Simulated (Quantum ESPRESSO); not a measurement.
## AlP: band edges against volume

How do the gap and the masses of AlP follow its volume? The cell was relaxed beforehand at this level; its volume lies 3.1 % over that of the starting entry.

Method: DFT PBE, scalar-relativistic, plane waves, PseudoDojo norm-conserving pseudopotentials, table sr-pbe-0.4.1-standard, in Quantum ESPRESSO 7.5.

The database entry behind the starting cell differs from later determinations by our own check (0.1 to 0.3 % short, probably kX units), so it need not match the best structure at ambient conditions.

### Step 1. The starting structure

The structure is cubic, space group F-43m (No. 216). Conventional cell: a = 5.506 Å, b = 5.506 Å, c = 5.506 Å, α = 90.00°, β = 90.00°, γ = 90.00°. Nearest to Al lie 4 P at 2.38 Å. Nearest to P lie 4 Al at 2.38 Å. Farther neighbours are not listed.

### Step 2. Ground state

The ground state of the cell from which the strained cells are made.

scf.in

```
&control
   calculation = 'scf'
   prefix = 'x'
   outdir = './tmp'
   pseudo_dir = './pseudo'
   tprnfor = .true.
   tstress = .true.
/
&system
   ibrav = 0
   nat = 2
   ntyp = 2
   ecutwfc = 44.0
   occupations = 'fixed'
   nbnd = 6
/
&electrons
   conv_thr = 1.0d-12
   mixing_beta = 0.7
   electron_maxstep = 100
/
ATOMIC_SPECIES
 Al     26.9815  Al.upf
 P      30.9738  P.upf
CELL_PARAMETERS angstrom
     0.000000000    2.753226799    2.753226799
     2.753226799    0.000000000    2.753226799
     2.753226799    2.753226799    0.000000000
ATOMIC_POSITIONS crystal
 Al     0.000000000   0.000000000   0.000000000
 P      0.750000000   0.750000000   0.750000000
K_POINTS automatic
 8 8 8 0 0 0
```

Command:

```console
> OMP_NUM_THREADS=1 mpirun -n 4 pw.x -nk 4 -in scf.in > scf.out
```

The program printed:

```text
Program PWSCF v.7.5

     This program is part of the open-source Quantum ESPRESSO suite
     for quantum simulation of materials; please cite
         "P. Giannozzi et al., J. Phys.:Condens. Matter 21 395502 (2009);
         "P. Giannozzi et al., J. Phys.:Condens. Matter 29 465901 (2017);
         "P. Giannozzi et al., J. Chem. Phys. 152 154105 (2020);
     in publications or presentations arising from this work. More details at

     Message from routine setup:
[...]
Total force =     0.000000     Total SCF correction =     0.000000

     Computing stress (Cartesian axis) and pressure

          total   stress  (Ry/bohr**3)                   (kbar)     P=        0.02
[...]
-0.00000000   0.00000015  -0.00000000           -0.00        0.02       -0.00
  -0.00000000  -0.00000000   0.00000015           -0.00       -0.00        0.02

     Writing all to output data dir ./tmp/x.save/ :
     XML data file, charge density, pseudopotentials, collected wavefunctions

   JOB DONE.
[key lines of the parts left out:]
!    total energy              =     -18.57755176 Ry
convergence has been achieved in  13 iterations
```

Wall time 6.5 s (4 MPI ranks of Intel Xeon at 2.50GHz (Skylake/Cascade Lake), shared host); peak memory 0.08 GiB; 23 s of CPU time.

Numbers from this step:

- free energy: -252.7605 eV
- energy per atom: -126.3802 eV
- volume per atom: 20.87 Å³
- pressure: 0.002 GPa
- gap on the ground-state mesh: 1.625 eV

At this level the gap is 1.63 eV on the k-mesh of the self-consistent run, which can miss the band edges.

### Step 3. Cell, V/V0 = 1

The unstrained member of the series.

Edit scf.in of step 2 so:

```diff
@@ -13,7 +13,8 @@
    ecutwfc = 44.0
-   occupations = 'fixed'
-   nbnd = 6
+   occupations = 'smearing'
+   smearing = 'gaussian'
+   degauss = 0.001
 /
 &electrons
-   conv_thr = 1.0d-12
+   conv_thr = 1.0d-10
    mixing_beta = 0.7
```

The program printed:

```text
[banner, memory and clock lines left out]
Program PWSCF v.7.5

     Message from routine setup:
     using ibrav=0 with symmetry is DISCOURAGED, use correct ibrav instead

     G-vector sticks info

     bravais-lattice index     =            0
     lattice parameter (alat)  =       7.3579  a.u.
     unit-cell volume          =     281.6778 (a.u.)^3
     number of atoms/cell      =            2
     number of atomic types    =            2
[...]
Total force =     0.000000     Total SCF correction =     0.000000

     Computing stress (Cartesian axis) and pressure

          total   stress  (Ry/bohr**3)                   (kbar)     P=        0.02
   0.00000016  -0.00000000   0.00000000            0.02       -0.00        0.00
  -0.00000000   0.00000016   0.00000000           -0.00        0.02        0.00
   0.00000000   0.00000000   0.00000016            0.00        0.00        0.02

     XML data file, charge density, pseudopotentials, collected wavefunctions
[key lines of the parts left out:]
!    total energy              =     -18.57755176 Ry
the Fermi energy is     5.9307 ev
convergence has been achieved in   8 iterations
```

The job ended after 6 s (4 MPI ranks; peak memory 0.08 GiB).

The pressure is 0.00 GPa.

The run ends at a pressure of 0.00 GPa.

### Step 4. Band edges, V/V0 = 1

The curvature is taken from levels at small steps around each extremum, in 13 directions and at two step lengths.

bands.in

```
&control
  verbosity = 'high'
   calculation = 'bands'
   prefix = 'x'
   outdir = './tmp'
   pseudo_dir = './pseudo'
/
&system
  nbnd = 12
   ibrav = 0
   nat = 2
   ntyp = 2
   ecutwfc = 44.0
   occupations = 'smearing'
   smearing = 'gaussian'
   degauss = 0.001
/
&electrons
  diago_full_acc = .true.
  diago_thr_init = 1.0d-9
   conv_thr = 1.0d-10
   mixing_beta = 0.7
   electron_maxstep = 100
/
ATOMIC_SPECIES
 Al     26.9815  Al.upf
 P      30.9738  P.upf
CELL_PARAMETERS angstrom
     0.000000000    2.753226799    2.753226799
     2.753226799    0.000000000    2.753226799
     2.753226799    2.753226799    0.000000000
ATOMIC_POSITIONS crystal
 Al     0.000000000   0.000000000   0.000000000
 P      0.750000000   0.750000000   0.750000000
K_POINTS crystal
 106
   0.000000000 -0.500000000 -0.500000000 1
   0.000000000 -0.482472414 -0.482472414 1
   0.017527586 -0.500000000 -0.482472414 1
   0.017527586 -0.482472414 -0.500000000 1
   0.012393875 -0.487606125 -0.475212250 1
  -0.012393875 -0.487606125 -0.500000000 1
   0.012393875 -0.475212250 -0.487606125 1
  -0.012393875 -0.500000000 -0.487606125 1
      [... 98 more points cut here ...]
```

Command:

```console
> OMP_NUM_THREADS=1 mpirun -n 4 pw.x -nk 4 -in bands.in > bands.out
```

The program printed:

```text
[banner, memory and clock lines left out]
Program PWSCF v.7.5

     Atomic positions and unit cell read from directory:
     ./tmp/x.save/

     Message from routine setup:
     using ibrav=0 with symmetry is DISCOURAGED, use correct ibrav instead

     G-vector sticks info

     bravais-lattice index     =            0
     lattice parameter (alat)  =       7.3579  a.u.
     unit-cell volume          =     281.6778 (a.u.)^3
     number of atoms/cell      =            2
     number of atomic types    =            2
     number of electrons       =         8.00
[...]
16.5074  16.8241  16.8241  17.4454

          k =-0.7071 0.0248 0.0000 (  1370 PWs)   bands (ev):

    -4.3213  -0.4264   2.7256   2.7285   6.4404   7.2942  15.5439  15.6099
    16.3025  16.6986  16.9562  17.5826

          k =-0.7071 0.0000 0.0248 (  1370 PWs)   bands (ev):

    -4.3213  -0.4264   2.7256   2.7285   6.4404   7.2942  15.5439  15.6099
    16.3025  16.6986  16.9562  17.5826

     [... levels at further points cut ...]
          k = 0.0107-0.0107-0.0107 (  1411 PWs)   bands (ev):

    -6.5707   4.7662   4.7888   4.7888   7.8800   9.3157   9.3189   9.3189
    13.5639  13.5639  14.9259  16.9387

     XML data file, pseudopotentials, collected wavefunctions
```

Run time: 14 s. Hardware: 4 MPI ranks; peak memory 0.08 GiB.

Principal masses from central differences at 0.008 and 0.03 1/Å; none where several bands meet, where no mass tensor could be fitted or where the gap at the point is too small for a parabola; 0.04 and 0.08 1/Å away from Γ, extrapolated to zero step, since the plane-wave count jumps with k. Band extrema:

```tsv
band	point	k1	k2	k3	valleys in the zone	degeneracy	E - E_VBM (eV)	direct gap there (eV)	m1 (m_e)	m2 (m_e)	m3 (m_e)	DOS mass of one valley (m_e)	conductivity mass (m_e)	non-parabolicity (1/eV)
conduction	X	0	0.5	0.5	3	1	1.625	3.677	0.252	0.252	0.809	0.372	0.327	-
valence	Γ	0	0	0	1	3	0	3.07	-	-	-	-	-	-
```

The gap is 1.625 eV. Spin–orbit coupling, left out, would remix the top valence bands.

### Step 5. Cell, V/V0 = 0.98

The volume is imposed; shape and ions relax where symmetry leaves them free.

The cell differs from the one that the last finished run ended in (a 3.894 → 3.868 Å, b 3.894 → 3.868 Å, c 3.894 → 3.868 Å).

Edit scf.in of step 3 so:

```diff
@@ -26,5 +26,5 @@
 CELL_PARAMETERS angstrom
-     0.000000000    2.753226799    2.753226799
-     2.753226799    0.000000000    2.753226799
-     2.753226799    2.753226799    0.000000000
+     0.000000000    2.734748210    2.734748210
+     2.734748210    0.000000000    2.734748210
+     2.734748210    2.734748210    0.000000000
 ATOMIC_POSITIONS crystal
```

Command:

```console
> OMP_NUM_THREADS=1 mpirun -n 4 pw.x -nk 4 -in scf.in > scf.out
```

The program printed:

```text
[banner, memory and clock lines left out]
Program PWSCF v.7.5

     Message from routine setup:
     using ibrav=0 with symmetry is DISCOURAGED, use correct ibrav instead

     G-vector sticks info

     bravais-lattice index     =            0
     lattice parameter (alat)  =       7.3085  a.u.
     unit-cell volume          =     276.0442 (a.u.)^3
     number of atoms/cell      =            2
     number of atomic types    =            2
[...]
Total force =     0.000000     Total SCF correction =     0.000000

     Computing stress (Cartesian axis) and pressure

          total   stress  (Ry/bohr**3)                   (kbar)     P=       17.39
   0.00011824  -0.00000000  -0.00000000           17.39       -0.00       -0.00
  -0.00000000   0.00011824  -0.00000000           -0.00       17.39       -0.00
  -0.00000000  -0.00000000   0.00011824           -0.00       -0.00       17.39

     XML data file, charge density, pseudopotentials, collected wavefunctions
[key lines of the parts left out:]
!    total energy              =     -18.57722302 Ry
the Fermi energy is     6.1687 ev
convergence has been achieved in   8 iterations
```

Elapsed: 5.7 s, on 4 MPI ranks; peak memory 0.21 GiB.

The pressure is 1.74 GPa.

The run ends at a pressure of 1.74 GPa.

### Step 6. Band edges, V/V0 = 0.98

bands.in

```
&control
  verbosity = 'high'
   calculation = 'bands'
   prefix = 'x'
   outdir = './tmp'
   pseudo_dir = './pseudo'
/
&system
  nbnd = 12
   ibrav = 0
   nat = 2
   ntyp = 2
   ecutwfc = 44.0
   occupations = 'smearing'
   smearing = 'gaussian'
   degauss = 0.001
/
&electrons
  diago_full_acc = .true.
  diago_thr_init = 1.0d-9
   conv_thr = 1.0d-10
   mixing_beta = 0.7
   electron_maxstep = 100
/
ATOMIC_SPECIES
 Al     26.9815  Al.upf
 P      30.9738  P.upf
CELL_PARAMETERS angstrom
     0.000000000    2.734748210    2.734748210
     2.734748210    0.000000000    2.734748210
     2.734748210    2.734748210    0.000000000
ATOMIC_POSITIONS crystal
 Al     0.000000000   0.000000000   0.000000000
 P      0.750000000   0.750000000   0.750000000
K_POINTS crystal
 106
   0.000000000  0.500000000  0.500000000 1
   0.000000000  0.517409948  0.517409948 1
   0.017409948  0.500000000  0.517409948 1
   0.017409948  0.517409948  0.500000000 1
   0.012310692  0.512310692  0.524621384 1
  -0.012310692  0.512310692  0.500000000 1
   0.012310692  0.524621384  0.512310692 1
  -0.012310692  0.500000000  0.512310692 1
      [... 98 more points cut here ...]
```

Command:

```console
> OMP_NUM_THREADS=1 mpirun -n 4 pw.x -nk 4 -in bands.in > bands.out
```

The program printed:

```text
[banner, memory and clock lines left out]
Program PWSCF v.7.5

     Atomic positions and unit cell read from directory:
     ./tmp/x.save/

     Message from routine setup:
     using ibrav=0 with symmetry is DISCOURAGED, use correct ibrav instead

     G-vector sticks info

     bravais-lattice index     =            0
     lattice parameter (alat)  =       7.3085  a.u.
     unit-cell volume          =     276.0442 (a.u.)^3
     number of atoms/cell      =            2
     number of atomic types    =            2
     number of electrons       =         8.00
[...]
16.9202  17.1006  17.1006  17.7089

          k = 0.7071 0.0246 0.0000 (  1362 PWs)   bands (ev):

    -4.1756  -0.3032   2.8747   2.8776   6.5925   7.4799  15.9020  15.9750
    16.6451  16.9700  17.2922  17.8492

          k = 0.7071 0.0000 0.0246 (  1362 PWs)   bands (ev):

    -4.1756  -0.3032   2.8747   2.8776   6.5925   7.4799  15.9020  15.9750
    16.6451  16.9700  17.2922  17.8492

     [... levels at further points cut ...]
          k = 0.0107-0.0107-0.0107 (  1363 PWs)   bands (ev):

    -6.4943   4.9573   4.9795   4.9795   8.2401   9.5347   9.5379   9.5379
    13.7784  13.7784  15.2557  17.2145

     XML data file, pseudopotentials, collected wavefunctions
```

Elapsed: 13 s, on 4 MPI ranks; peak memory 0.21 GiB.

Principal masses from central differences at 0.008 and 0.03 1/Å; none where several bands meet, where no mass tensor could be fitted or where the gap at the point is too small for a parabola; 0.04 and 0.08 1/Å away from Γ, extrapolated to zero step, since the plane-wave count jumps with k. Band extrema:

```tsv
band	point	k1	k2	k3	valleys in the zone	degeneracy	E - E_VBM (eV)	direct gap there (eV)	m1 (m_e)	m2 (m_e)	m3 (m_e)	DOS mass of one valley (m_e)	conductivity mass (m_e)	non-parabolicity (1/eV)
conduction	X	0	0.5	0.5	3	1	1.586	3.679	0.249	0.249	0.79	0.366	0.323	-
valence	Γ	0	0	0	1	3	0	3.24	-	-	-	-	-	-
```

The gap is 1.586 eV, -39 meV against the first member of the series.

### Step 7. Cell, V/V0 = 1.02

The cell differs from the one that the last finished run ended in (a 3.868 → 3.919 Å, b 3.868 → 3.919 Å, c 3.868 → 3.919 Å).

Edit scf.in of step 5 so:

```diff
@@ -26,5 +26,5 @@
 CELL_PARAMETERS angstrom
-     0.000000000    2.734748210    2.734748210
-     2.734748210    0.000000000    2.734748210
-     2.734748210    2.734748210    0.000000000
+     0.000000000    2.771460620    2.771460620
+     2.771460620    0.000000000    2.771460620
+     2.771460620    2.771460620    0.000000000
 ATOMIC_POSITIONS crystal
```

Command:

```console
> OMP_NUM_THREADS=1 mpirun -n 4 pw.x -nk 4 -in scf.in > scf.out
```

The program printed:

```text
[banner, memory and clock lines left out]
Program PWSCF v.7.5

     Message from routine setup:
     using ibrav=0 with symmetry is DISCOURAGED, use correct ibrav instead

     G-vector sticks info

     bravais-lattice index     =            0
     lattice parameter (alat)  =       7.4067  a.u.
     unit-cell volume          =     287.3113 (a.u.)^3
     number of atoms/cell      =            2
     number of atomic types    =            2
[...]
Total force =     0.000000     Total SCF correction =     0.000000

     Computing stress (Cartesian axis) and pressure

          total   stress  (Ry/bohr**3)                   (kbar)     P=      -15.64
  -0.00010633   0.00000000   0.00000000          -15.64        0.00        0.00
   0.00000000  -0.00010633   0.00000000            0.00      -15.64        0.00
   0.00000000   0.00000000  -0.00010633            0.00        0.00      -15.64

     XML data file, charge density, pseudopotentials, collected wavefunctions
[key lines of the parts left out:]
!    total energy              =     -18.57724855 Ry
the Fermi energy is     5.7005 ev
convergence has been achieved in   8 iterations
```

Wall time 5.3 s (4 MPI ranks); peak memory 0.21 GiB.

The pressure is -1.56 GPa.

The run ends at a pressure of -1.56 GPa.

### Step 8. Band edges, V/V0 = 1.02

bands.in

```
&control
  verbosity = 'high'
   calculation = 'bands'
   prefix = 'x'
   outdir = './tmp'
   pseudo_dir = './pseudo'
/
&system
  nbnd = 12
   ibrav = 0
   nat = 2
   ntyp = 2
   ecutwfc = 44.0
   occupations = 'smearing'
   smearing = 'gaussian'
   degauss = 0.001
/
&electrons
  diago_full_acc = .true.
  diago_thr_init = 1.0d-9
   conv_thr = 1.0d-10
   mixing_beta = 0.7
   electron_maxstep = 100
/
ATOMIC_SPECIES
 Al     26.9815  Al.upf
 P      30.9738  P.upf
CELL_PARAMETERS angstrom
     0.000000000    2.771460620    2.771460620
     2.771460620    0.000000000    2.771460620
     2.771460620    2.771460620    0.000000000
ATOMIC_POSITIONS crystal
 Al     0.000000000   0.000000000   0.000000000
 P      0.750000000   0.750000000   0.750000000
K_POINTS crystal
 106
   0.000000000  0.500000000  0.500000000 1
   0.000000000  0.517643666  0.517643666 1
   0.017643666  0.500000000  0.517643666 1
   0.017643666  0.517643666  0.500000000 1
   0.012475956  0.512475956  0.524951912 1
  -0.012475956  0.512475956  0.500000000 1
   0.012475956  0.524951912  0.512475956 1
  -0.012475956  0.500000000  0.512475956 1
      [... 98 more points cut here ...]
```

Command:

```console
> OMP_NUM_THREADS=1 mpirun -n 4 pw.x -nk 4 -in bands.in > bands.out
```

The program printed:

```text
[banner, memory and clock lines left out]
Program PWSCF v.7.5

     Atomic positions and unit cell read from directory:
     ./tmp/x.save/

     Message from routine setup:
     using ibrav=0 with symmetry is DISCOURAGED, use correct ibrav instead

     G-vector sticks info

     bravais-lattice index     =            0
     lattice parameter (alat)  =       7.4067  a.u.
     unit-cell volume          =     287.3113 (a.u.)^3
     number of atoms/cell      =            2
     number of atomic types    =            2
     number of electrons       =         8.00
[...]
16.1109  16.5586  16.5586  17.1908

          k = 0.7071 0.0250-0.0000 (  1414 PWs)   bands (ev):

    -4.4618  -0.5452   2.5823   2.5853   6.2933   7.1140  15.1968  15.2567
    15.9586  16.4371  16.6471  17.3253

          k = 0.7071 0.0000 0.0250 (  1414 PWs)   bands (ev):

    -4.4618  -0.5452   2.5823   2.5853   6.2933   7.1140  15.1968  15.2567
    15.9586  16.4371  16.6471  17.3253

     [... levels at further points cut ...]
          k = 0.0108-0.0108-0.0108 (  1411 PWs)   bands (ev):

    -6.6445   4.5822   4.6054   4.6054   7.5321   9.1041   9.1075   9.1075
    13.3567  13.3567  14.6085  16.6727

     XML data file, pseudopotentials, collected wavefunctions
```

Wall time 13 s (4 MPI ranks); peak memory 0.21 GiB.

Principal masses from central differences at 0.008 and 0.03 1/Å; none where several bands meet, where no mass tensor could be fitted or where the gap at the point is too small for a parabola; 0.04 and 0.08 1/Å away from Γ, extrapolated to zero step, since the plane-wave count jumps with k. Band extrema:

```tsv
band	point	k1	k2	k3	valleys in the zone	degeneracy	E - E_VBM (eV)	direct gap there (eV)	m1 (m_e)	m2 (m_e)	m3 (m_e)	DOS mass of one valley (m_e)	conductivity mass (m_e)	non-parabolicity (1/eV)
conduction	X	0	0.5	0.5	3	1	1.662	3.674	0.255	0.255	0.828	0.377	0.331	-
valence	Γ	0	0	0	1	3	0	2.905	-	-	-	-	-	-
```

The gap is 1.662 eV, +36 meV against the first member of the series.

### Step 9. Cell, V/V0 = 0.96

The cell differs from the one that the last finished run ended in (a 3.919 → 3.841 Å, b 3.919 → 3.841 Å, c 3.919 → 3.841 Å).

Edit scf.in of step 7 so:

```diff
@@ -26,5 +26,5 @@
 CELL_PARAMETERS angstrom
-     0.000000000    2.771460620    2.771460620
-     2.771460620    0.000000000    2.771460620
-     2.771460620    2.771460620    0.000000000
+     0.000000000    2.716016470    2.716016470
+     2.716016470    0.000000000    2.716016470
+     2.716016470    2.716016470    0.000000000
 ATOMIC_POSITIONS crystal
```

Command:

```console
> OMP_NUM_THREADS=1 mpirun -n 4 pw.x -nk 4 -in scf.in > scf.out
```

The program printed:

```text
[banner, memory and clock lines left out]
Program PWSCF v.7.5

     Message from routine setup:
     using ibrav=0 with symmetry is DISCOURAGED, use correct ibrav instead

     G-vector sticks info

     bravais-lattice index     =            0
     lattice parameter (alat)  =       7.2585  a.u.
     unit-cell volume          =     270.4107 (a.u.)^3
     number of atoms/cell      =            2
     number of atomic types    =            2
[...]
Total force =     0.000000     Total SCF correction =     0.000000

     Computing stress (Cartesian axis) and pressure

          total   stress  (Ry/bohr**3)                   (kbar)     P=       36.64
   0.00024910  -0.00000000  -0.00000000           36.64       -0.00       -0.00
   0.00000000   0.00024910  -0.00000000            0.00       36.64       -0.00
  -0.00000000   0.00000000   0.00024910           -0.00        0.00       36.64

     XML data file, charge density, pseudopotentials, collected wavefunctions
[key lines of the parts left out:]
!    total energy              =     -18.57619347 Ry
the Fermi energy is     6.4148 ev
convergence has been achieved in   8 iterations
```

Elapsed: 5.9 s, on 4 MPI ranks; peak memory 0.21 GiB.

The pressure is 3.66 GPa.

The run ends at a pressure of 3.66 GPa.

(Continued in part 2 of 3.)

[Launcher and loader lines and one remark on files are left out of these logs.]

[Logs are printed without paths, hosts, clocks, repeated set-up lines and the standing remarks that a program may print on its own settings, such as how far it seeks lower states.]

[Hosts, paths, dates, database ids (printed as entryN), source tags and the programs' standing remarks are cut or masked in the printed files.]
